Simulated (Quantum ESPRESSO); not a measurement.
# Magnetic state of Mn3Si from several starts

Aim: find out which collinear order of Mn3Si costs least.

Calculated with Quantum ESPRESSO 7.5; PBE; plane waves with GBRV 1.5 PBE potentials, no spin-orbit coupling.

### Step 1. Starting point

Symmetry: Fm-3m, No. 225, cubic system. Conventional cell: a = 5.722 Å, b = 5.722 Å, c = 5.722 Å, α = 90.00°, β = 90.00°, γ = 90.00°. Nearest to Mn lie 8 Mn at 2.48 Å and 6 Si at 2.86 Å. Nearest to Mn lie 4 Si at 2.48 Å and 4 Mn at 2.48 Å. Si has 14 Mn at 2.48 to 2.86 Å nearest. Farther neighbours are not listed.

The cell comes from the Crystallography Open Database.

### Step 2. Start 1: ferro +++

The signs are those of the starting moments on the seeded atoms, the atoms that are given a moment.

Contents of pw.in:

```
&CONTROL
  calculation = 'scf'
  prefix = 'pwscf'
  outdir = './tmp'
  pseudo_dir = './pseudo'
  disk_io = 'nowf'
/
&SYSTEM
  ibrav = 0
  nat = 4
  ntyp = 2
  ecutwfc = 40
  ecutrho = 280
  nbnd = 39
  occupations = 'smearing'
  smearing = 'fd'
  degauss = 0.00999582
  nspin = 2
  starting_magnetization(1) = 0.2333
  starting_magnetization(2) = 0
/
&ELECTRONS
  conv_thr = 8d-09
  electron_maxstep = 150
  mixing_beta = 0.3
/
ATOMIC_SPECIES
Mn     54.9380 mn_pbe_v1.5.uspp.F.UPF
Si     28.0850 si_pbe_v1.uspp.F.UPF
CELL_PARAMETERS bohr
   0.0000000000    5.4065064426    5.4065064426
   5.4065064426    0.0000000000    5.4065064426
   5.4065064426    5.4065064426    0.0000000000
ATOMIC_POSITIONS crystal
Mn      0.5000000000    0.5000000000    0.5000000000
Mn      0.2500000000    0.2500000000    0.2500000000
Mn      0.7500000000    0.7500000000    0.7500000000
Si      0.0000000000    0.0000000000    0.0000000000
K_POINTS automatic
8 8 8 0 0 0
```

Launch:

```sh
$ OMP_NUM_THREADS=1 mpirun -n 2 pw.x -nk 2 -in pw.in > pw.out
```

What it wrote:

```text
Program PWSCF v.7.5 starts

     Message from routine setup:
     using ibrav=0 with symmetry is DISCOURAGED, use correct ibrav instead

     K-points division:     npool     =       2
     Subspace diagonalization in iterative solution of the eigenvalue problem:

     G-vector sticks info
     --------------------
     sticks:   dense  smooth     PW     G-vecs:    dense   smooth      PW
     Sum        1135     649    199                25101    10849    1893

     Using Slab Decomposition

     bravais-lattice index     =            0
     lattice parameter (alat)  =       7.6460  a.u.
     unit-cell volume          =     316.0677 (a.u.)^3
     number of atoms/cell      =            4
     number of atomic types    =            2
     number of electrons       =        49.00
     number of Kohn-Sham states=           39
     kinetic-energy cutoff     =      40.0000  Ry
     charge density cutoff     =     280.0000  Ry
     scf convergence threshold =      8.0E-09
     mixing beta               =       0.3000
     number of iterations used =            8  plain     mixing
     Exchange-correlation= SLA  PW   PBE  PBE
                           (   1   4   3   4   0   0   0)

     celldm(1)=   7.645955  celldm(2)=   0.000000  celldm(3)=   0.000000
     celldm(4)=   0.000000  celldm(5)=   0.000000  celldm(6)=   0.000000

     crystal axes: (cart. coord. in units of alat)
               a(1) = (   0.000000   0.707107   0.707107 )
               a(2) = (   0.707107   0.000000   0.707107 )
               a(3) = (   0.707107   0.707107   0.000000 )

     reciprocal axes: (cart. coord. in units 2 pi/alat)
               b(1) = ( -0.707107  0.707107  0.707107 )
               b(2) = (  0.707107 -0.707107  0.707107 )
               b(3) = (  0.707107  0.707107 -0.707107 )

     PseudoPot. # 1 for Mn read from file:
     mn_pbe_v1.5.uspp.F.UPF
     Pseudo is Ultrasoft + core correction, Zval = 15.0
     Generated by new atomic code, or converted to UPF format
     Using radial grid of  859 points,  6 beta functions with:
                l(1) =   0
                l(2) =   0
                l(3) =   1
                l(4) =   1
                l(5) =   2
                l(6) =   2
     Q(r) pseudized with  8 coefficients,  rinner =    0.950   0.950   0.950
                                                       0.950   0.950

     PseudoPot. # 2 for Si read from file:
     si_pbe_v1.uspp.F.UPF
     Pseudo is Ultrasoft + core correction, Zval =  4.0
     Generated by new atomic code, or converted to UPF format
     Using radial grid of  899 points,  6 beta functions with:
                l(1) =   0
                l(2) =   0
                l(3) =   1
                l(4) =   1
                l(5) =   2
                l(6) =   2
     Q(r) pseudized with  8 coefficients,  rinner =    0.900   0.900   0.900
                                                       0.900   0.900

     atomic species   valence    mass     pseudopotential
     Mn               15.00    54.93800     Mn( 1.00)
     Si                4.00    28.08500     Si( 1.00)

     Starting magnetic structure
     atomic species   magnetization
     Mn              0.233
     Si              0.000

     48 Sym. Ops., with inversion, found

   Cartesian axes

     site n.     atom                  positions (alat units)
         1        Mn     tau(   1) = (   0.7071068   0.7071068   0.7071068  )
         2        Mn     tau(   2) = (   0.3535534   0.3535534   0.3535534  )
         3        Mn     tau(   3) = (   1.0606602   1.0606602   1.0606602  )
         4        Si     tau(   4) = (   0.0000000   0.0000000   0.0000000  )

     number of k points=    29  Fermi-Dirac smearing, width (Ry)=  0.0100
                       cart. coord. in units 2pi/alat
        k(    1) = (   0.0000000   0.0000000   0.0000000), wk =   0.0019531
        k(    2) = (   0.0883883   0.0883883  -0.0883883), wk =   0.0156250
        k(    3) = (   0.1767767   0.1767767  -0.1767767), wk =   0.0156250
        k(    4) = (   0.2651650   0.2651650  -0.2651650), wk =   0.0156250
        k(    5) = (  -0.3535534  -0.3535534   0.3535534), wk =   0.0078125
        [... 24 further k-points ...]

     Dense  grid:    25101 G-vectors     FFT dimensions: (  45,  45,  45)

     Smooth grid:    10849 G-vectors     FFT dimensions: (  32,  32,  32)

     Check: negative core charge=   -0.000059
     Generating pointlists ...
     new r_m :   0.2526 (alat units)  1.9314 (a.u.) for type    1
     new r_m :   0.2526 (alat units)  1.9314 (a.u.) for type    2

     Initial potential from superposition of free atoms

     starting charge      47.4991, renormalised to      49.0000
     Starting wfcs are   43 randomized atomic wfcs

     Self-consistent Calculation

     iteration #  1     ecut=    40.00 Ry     beta= 0.30
     Davidson diagonalization with overlap
     ethr =  1.00E-02,  avg # of iterations =  4.7

     total energy              =    -642.10263198 Ry
     estimated scf accuracy    <       4.87528865 Ry

     total magnetization       =     4.61 Bohr mag/cell
     absolute magnetization    =     4.82 Bohr mag/cell

     iteration #  2     ecut=    40.00 Ry     beta= 0.30
     Davidson diagonalization with overlap
     ethr =  9.95E-03,  avg # of iterations =  2.1

     total energy              =    -642.96550645 Ry
     estimated scf accuracy    <       1.20518876 Ry

     total magnetization       =     6.77 Bohr mag/cell
     absolute magnetization    =     7.10 Bohr mag/cell

     iteration #  3     ecut=    40.00 Ry     beta= 0.30
     Davidson diagonalization with overlap
     ethr =  2.46E-03,  avg # of iterations =  1.4

     total energy              =    -643.03793223 Ry
     estimated scf accuracy    <       3.74621175 Ry

     total magnetization       =     6.61 Bohr mag/cell
     absolute magnetization    =     6.74 Bohr mag/cell

     [... further iterations left out ...]

     iteration # 24     ecut=    40.00 Ry     beta= 0.30
     Davidson diagonalization with overlap
     ethr =  9.87E-09,  avg # of iterations =  2.1

     total energy              =    -643.31759212 Ry
     estimated scf accuracy    <       0.00000104 Ry

     total magnetization       =     1.06 Bohr mag/cell
     absolute magnetization    =     4.44 Bohr mag/cell

     iteration # 25     ecut=    40.00 Ry     beta= 0.30
     Davidson diagonalization with overlap
     ethr =  2.13E-09,  avg # of iterations =  2.3

     total energy              =    -643.31759413 Ry
     estimated scf accuracy    <       0.00000008 Ry

     total magnetization       =     1.06 Bohr mag/cell
     absolute magnetization    =     4.45 Bohr mag/cell

     iteration # 26     ecut=    40.00 Ry     beta= 0.30
     Davidson diagonalization with overlap
     ethr =  1.72E-10,  avg # of iterations =  2.7

     total energy              =    -643.31759458 Ry
     estimated scf accuracy    <       0.00000012 Ry

     total magnetization       =     1.06 Bohr mag/cell
     absolute magnetization    =     4.46 Bohr mag/cell

     iteration # 27     ecut=    40.00 Ry     beta= 0.30
     Davidson diagonalization with overlap
     ethr =  1.72E-10,  avg # of iterations =  2.1

     Magnetic moment per site  (integrated on atomic sphere of radius R)
     atom   1 (R=0.253)  charge= 13.3160  magn=  2.5666
     atom   2 (R=0.253)  charge= 13.3899  magn= -0.7938
     atom   3 (R=0.253)  charge= 13.3899  magn= -0.7938
     atom   4 (R=0.253)  charge=  2.1374  magn=  0.0410

     End of self-consistent calculation

     [... lines left out ...]
     the Fermi energy is    17.1684 ev

!    total energy              =    -643.31759484 Ry
     estimated scf accuracy    <          4.7E-09 Ry
     smearing contrib. (-TS)   =      -0.01429316 Ry
     internal energy E=F+TS    =    -643.30330168 Ry

     The total energy is F=E-TS. E is the sum of the following terms:
     one-electron contribution =    -302.79658605 Ry
     hartree contribution      =     178.62273632 Ry
     xc contribution           =     -84.14481878 Ry
     ewald contribution        =    -434.98463318 Ry

     total magnetization       =     1.06 Bohr mag/cell
     absolute magnetization    =     4.45 Bohr mag/cell

     convergence has been achieved in  27 iterations

=------------------------------------------------------------------------------=
   JOB DONE.
=------------------------------------------------------------------------------=
```

It took 56 s on 2 MPI ranks of Arm Neoverse V2, shared host; peak memory 0.25 GiB; 1.9 min of CPU time.

Spin moment in the atom's sphere by atom:

| atom | spin moment in the atom's sphere (μB) |
| --- | --- |
| Mn1 | 2.57 |
| Mn2 | -0.79 |
| Mn3 | -0.79 |
| Si4 | 0.04 |

Read from the output:

```
smearing term TS       : 0.1945 eV
magnetization          : 1.059 μB
absolute magnetization : 4.453 μB
final state            : ferrimagnetic
```

The typed signs were not kept.

Spin density in the ac plane of the conventional cell at fractional y = 0.000, with atoms of Mn and Si within 0.2 Å of it.

Ten even steps from '0' (0.0 e/Å³) to '9' (4.0 e/Å³), each cell a mean:
```
0000001583000000
0000000120000000
0000000000000000
0000000000000000
0000000000000000
0000000000000000
5100000000000003
9500000000000028
8300000000000015
2000000000000001
0000000000000000
0000000000000000
0000000000000000
0000000000000000
0000000351000000
0000002895000000
```
Columns run along a (5.7 Å), rows up along c (5.7 Å), edges of the conventional cell, whose origin can differ from the input's. Atoms in or near the plane, at fractional coordinates: Mn at (0.50, 0.00), Mn at (0.00, 0.50), Si at (0.00, 0.00), Si at (0.50, 0.50).

Valence density in the ac plane of the conventional cell at fractional y = 0.000, with atoms of Mn and Si within 0.2 Å of it. It is the smooth field of the valence electrons, not physical close to the nuclei.

Values in e/Å³, 16 rows by 16 columns, each cell a mean:
```
 1  0  0  0  0  0  3 13 16  7  1  0  0  0  0  0
 0  0  0  0  0  0  1  3  4  1  0  0  0  0  0  0
 0  0  0  0  0  0  0  0  0  0  0  0  0  0  0  0
 0  0  0  0  0  0  0  0  0  0  0  0  0  0  0  0
 0  0  0  0  0  0  0  0  0  0  0  0  0  0  0  0
 1  1  0  0  0  0  0  0  0  0  0  0  0  0  0  1
10  3  1  0  0  0  0  0  0  0  0  0  0  0  1  7
14 10  1  0  0  0  0  1  1  0  0  0  0  0  4 16
16  7  1  0  0  0  0  0  1  0  0  0  0  0  3 13
 4  1  0  0  0  0  0  0  0  0  0  0  0  0  1  3
 0  0  0  0  0  0  0  0  0  0  0  0  0  0  0  0
 0  0  0  0  0  0  0  0  0  0  0  0  0  0  0  0
 0  0  0  0  0  0  0  0  0  0  0  0  0  0  0  0
 0  0  0  0  0  0  0  1  1  1  0  0  0  0  0  0
 0  0  0  0  0  0  1  7 10  3  1  0  0  0  0  0
 1  0  0  0  0  0  4 16 14 10  1  0  0  0  0  1
```
Columns run along a (5.7 Å), rows up along c (5.7 Å), edges of the conventional cell, whose origin can differ from the input's. Atoms in or near the plane, at fractional coordinates: Mn at (0.50, 0.00), Mn at (0.00, 0.50), Si at (0.00, 0.00), Si at (0.50, 0.50).

### Step 3. Run 2 (antiferro q=(0,1/2,1/2) +−+−+−)

The cell is doubled to 8 atoms to hold this order. The wavevector q is in fractions of the reciprocal vectors of the crystal's primitive cell, as the cells of these inputs are built from it; moments change sign between cells as cos(2π q·R).

Contents of pw.in:

```
&CONTROL
  calculation = 'scf'
  prefix = 'pwscf'
  outdir = './tmp'
  pseudo_dir = './pseudo'
  disk_io = 'nowf'
/
&SYSTEM
  ibrav = 0
  nat = 8
  ntyp = 3
  ecutwfc = 40
  ecutrho = 280
  nbnd = 62
  occupations = 'smearing'
  smearing = 'fd'
  degauss = 0.00999582
  nspin = 2
  starting_magnetization(1) = 0.2333
  starting_magnetization(2) = -0.2333
  starting_magnetization(3) = 0
/
&ELECTRONS
  conv_thr = 1.6d-08
  electron_maxstep = 150
  mixing_beta = 0.3
/
ATOMIC_SPECIES
Mn1    54.9380 mn_pbe_v1.5.uspp.F.UPF
Mn2    54.9380 mn_pbe_v1.5.uspp.F.UPF
Si     28.0850 si_pbe_v1.uspp.F.UPF
CELL_PARAMETERS bohr
   0.0000000000    5.4065064426    5.4065064426
  10.8130128851    0.0000000000   10.8130128851
  10.8130128851    5.4065064426    5.4065064426
ATOMIC_POSITIONS crystal
Mn1     0.5000000000    0.0000000000    0.5000000000
Mn2     0.5000000000    0.5000000000    0.5000000000
Mn1     0.2500000000    0.0000000000    0.2500000000
Mn2     0.2500000000    0.5000000000    0.2500000000
Mn1     0.7500000000    0.0000000000    0.7500000000
Mn2     0.7500000000    0.5000000000    0.7500000000
Si      0.0000000000    0.0000000000    0.0000000000
Si      0.0000000000    0.5000000000    0.0000000000
K_POINTS automatic
8 4 8 0 0 0
```

What it wrote:

```text
     [... lines left out ...]
Program PWSCF v.7.5 starts
     [... lines left out ...]
     number of atoms/cell      =            8
     [... lines left out ...]
     number of electrons       =        98.00
     number of Kohn-Sham states=           62
     kinetic-energy cutoff     =      40.0000  Ry
     charge density cutoff     =     280.0000  Ry
     scf convergence threshold =      1.6E-08
     [... lines left out ...]
      8 Sym. Ops., with inversion, found
     [... lines left out ...]
     number of k points=    63  Fermi-Dirac smearing, width (Ry)=  0.0100
     [... lines left out ...]
     iteration # 33     ecut=    40.00 Ry     beta= 0.30
     [... lines left out ...]
[key lines of the parts left out:]
total energy              =   -1286.62760613 Ry
total magnetization       =    -0.17 Bohr mag/cell
```

Elapsed: 13 min, on 2 MPI ranks; peak memory 0.69 GiB.

Residual by cycle:

cycle, log10 residual and a bar from the least value:
```
        1        2.1 ##############################
        4        0.7 ########################
        7        0.6 ########################
        9        0.6 ########################
       12       -0.7 ###################
       15        0.4 #######################
       18       -1.2 #################
       21       -1.7 ##############
       24       -3.4 ########
       26       -4.3 ####
       29       -5.1 
       32       -5.2
```

The run was cut off at its time limit.

After 32 cycles the residual stands at 5.9e-6.

### Step 4. Start 3: antiferro q=(0,1/2,1/2) +−+−−+

The cell is doubled to 8 atoms to hold this order.

pw.in: that of step 3 with these lines changed.

```diff
@@ -40,4 +40,4 @@
 Mn2     0.2500000000    0.5000000000    0.2500000000
-Mn1     0.7500000000    0.0000000000    0.7500000000
-Mn2     0.7500000000    0.5000000000    0.7500000000
+Mn2     0.7500000000    0.0000000000    0.7500000000
+Mn1     0.7500000000    0.5000000000    0.7500000000
 Si      0.0000000000    0.0000000000    0.0000000000
```

What it wrote:

```text
     [... lines left out ...]
Program PWSCF v.7.5 starts
     [... lines left out ...]
     number of atoms/cell      =            8
     [... lines left out ...]
     number of electrons       =        98.00
     number of Kohn-Sham states=           62
     kinetic-energy cutoff     =      40.0000  Ry
     charge density cutoff     =     280.0000  Ry
     scf convergence threshold =      1.6E-08
     [... lines left out ...]
      8 Sym. Ops. (no inversion) found
     [... lines left out ...]
     number of k points=    39  Fermi-Dirac smearing, width (Ry)=  0.0100
     [... lines left out ...]
     iteration # 33     ecut=    40.00 Ry     beta= 0.30
     [... lines left out ...]
     Magnetic moment per site  (integrated on atomic sphere of radius R)
     atom   1 (R=0.253)  charge= 13.3199  magn=  2.1908
     atom   2 (R=0.253)  charge= 13.3196  magn= -2.1893
     atom   3 (R=0.253)  charge= 13.3872  magn=  0.0010
     atom   4 (R=0.253)  charge= 13.3870  magn= -0.0037
     atom   5 (R=0.253)  charge= 13.3872  magn= -0.0037
     atom   6 (R=0.253)  charge= 13.3870  magn=  0.0010
     atom   7 (R=0.253)  charge=  2.1309  magn= -0.0002
     atom   8 (R=0.253)  charge=  2.1309  magn=  0.0003
     [... lines left out ...]
     the Fermi energy is    16.9968 ev
!    total energy              =   -1286.62759728 Ry
     estimated scf accuracy    <          7.9E-09 Ry
     smearing contrib. (-TS)   =      -0.03666656 Ry
     [... lines left out ...]
     total magnetization       =    -0.00 Bohr mag/cell
     absolute magnetization    =     5.35 Bohr mag/cell
     convergence has been achieved in  33 iterations
```

It took 9.1 min on 2 MPI ranks; peak memory 0.56 GiB.

Spin moment in the atom's sphere by atom:

| atom | spin moment in the atom's sphere (μB) |
| --- | --- |
| Mn1 | 2.19 |
| Mn2 | -2.19 |
| Mn3 | 0.00 |
| Mn4 | 0.00 |
| Mn5 | 0.00 |
| Mn6 | 0.00 |
| Si7 | 0.00 |
| Si8 | 0.00 |

Read from the output:

```
smearing term TS       : 0.4989 eV
magnetization          : 0 μB
absolute magnetization : 5.348 μB
final state            : antiferromagnetic
```

The typed signs were not kept.

### Step 5. Run 4, typed as antiferro q=(0,0,1/2) +−+−−+

The cell is doubled to 8 atoms to hold this order.

Contents of pw.in:

```
&CONTROL
  calculation = 'scf'
  prefix = 'pwscf'
  outdir = './tmp'
  pseudo_dir = './pseudo'
  disk_io = 'nowf'
/
&SYSTEM
  ibrav = 0
  nat = 8
  ntyp = 3
  ecutwfc = 40
  ecutrho = 280
  nbnd = 62
  occupations = 'smearing'
  smearing = 'fd'
  degauss = 0.00999582
  nspin = 2
  starting_magnetization(1) = 0.2333
  starting_magnetization(2) = -0.2333
  starting_magnetization(3) = 0
/
&ELECTRONS
  conv_thr = 1.6d-08
  electron_maxstep = 150
  mixing_beta = 0.3
/
ATOMIC_SPECIES
Mn1    54.9380 mn_pbe_v1.5.uspp.F.UPF
Mn2    54.9380 mn_pbe_v1.5.uspp.F.UPF
Si     28.0850 si_pbe_v1.uspp.F.UPF
CELL_PARAMETERS bohr
   0.0000000000    5.4065064426    5.4065064426
   5.4065064426    0.0000000000    5.4065064426
  10.8130128851   10.8130128851    0.0000000000
ATOMIC_POSITIONS crystal
Mn1     0.5000000000    0.5000000000    0.2500000000
Mn2     0.5000000000    0.5000000000    0.7500000000
Mn1     0.2500000000    0.2500000000    0.1250000000
Mn2     0.2500000000    0.2500000000    0.6250000000
Mn2     0.7500000000    0.7500000000    0.3750000000
Mn1     0.7500000000    0.7500000000    0.8750000000
Si      0.0000000000    0.0000000000    0.0000000000
Si      0.0000000000    0.0000000000    0.5000000000
K_POINTS automatic
8 8 4 0 0 0
```

What it wrote:

```text
     [... lines left out ...]
Program PWSCF v.7.5 starts
     [... lines left out ...]
     number of atoms/cell      =            8
     [... lines left out ...]
     number of electrons       =        98.00
     number of Kohn-Sham states=           62
     kinetic-energy cutoff     =      40.0000  Ry
     charge density cutoff     =     280.0000  Ry
     scf convergence threshold =      1.6E-08
     [... lines left out ...]
      6 Sym. Ops. (no inversion) found
     [... lines left out ...]
     number of k points=    35  Fermi-Dirac smearing, width (Ry)=  0.0100
     [... lines left out ...]
     iteration # 61     ecut=    40.00 Ry     beta= 0.30
     [... lines left out ...]
     Magnetic moment per site  (integrated on atomic sphere of radius R)
     atom   1 (R=0.253)  charge= 13.3209  magn=  2.3032
     atom   2 (R=0.253)  charge= 13.3209  magn= -2.3006
     atom   3 (R=0.253)  charge= 13.3864  magn= -0.5496
     atom   4 (R=0.253)  charge= 13.3867  magn=  0.5452
     atom   5 (R=0.253)  charge= 13.3867  magn= -0.5510
     atom   6 (R=0.253)  charge= 13.3865  magn=  0.5465
     atom   7 (R=0.253)  charge=  2.1339  magn=  0.0001
     atom   8 (R=0.253)  charge=  2.1344  magn=  0.0001
     [... lines left out ...]
     the Fermi energy is    17.0400 ev
!    total energy              =   -1286.63166297 Ry
     estimated scf accuracy    <       0.00000001 Ry
     smearing contrib. (-TS)   =      -0.03351833 Ry
     [... lines left out ...]
     total magnetization       =    -0.01 Bohr mag/cell
     absolute magnetization    =     7.22 Bohr mag/cell
     convergence has been achieved in  61 iterations
```

Wall time 9.7 min (2 MPI ranks); peak memory 0.51 GiB; 19 min of CPU time.

This step gave:

```yaml
smearing_term_ts: 0.4560 eV
magnetization: -0.006 μB
absolute_magnetization: 7.224 μB
final_state: antiferromagnetic
largest_moment: 2.303 μB
```

The typed signs were not kept.

(Part 1 of 2 ends here.)

[Logs and program files are shortened in this print: banners, set-up blocks, solver, clock and traceback lines can be left out without a mark of their own.]

[Logs are printed without paths, hosts, clocks, repeated set-up lines and the standing remarks that a program may print on its own settings, such as how far it seeks lower states.]

[Hosts, paths, dates, database ids (printed as entryN), source tags and the programs' standing remarks are cut or masked in the printed files.]

[Where a cell is said to come from a database of computed structures, the database is the Materials Project.]
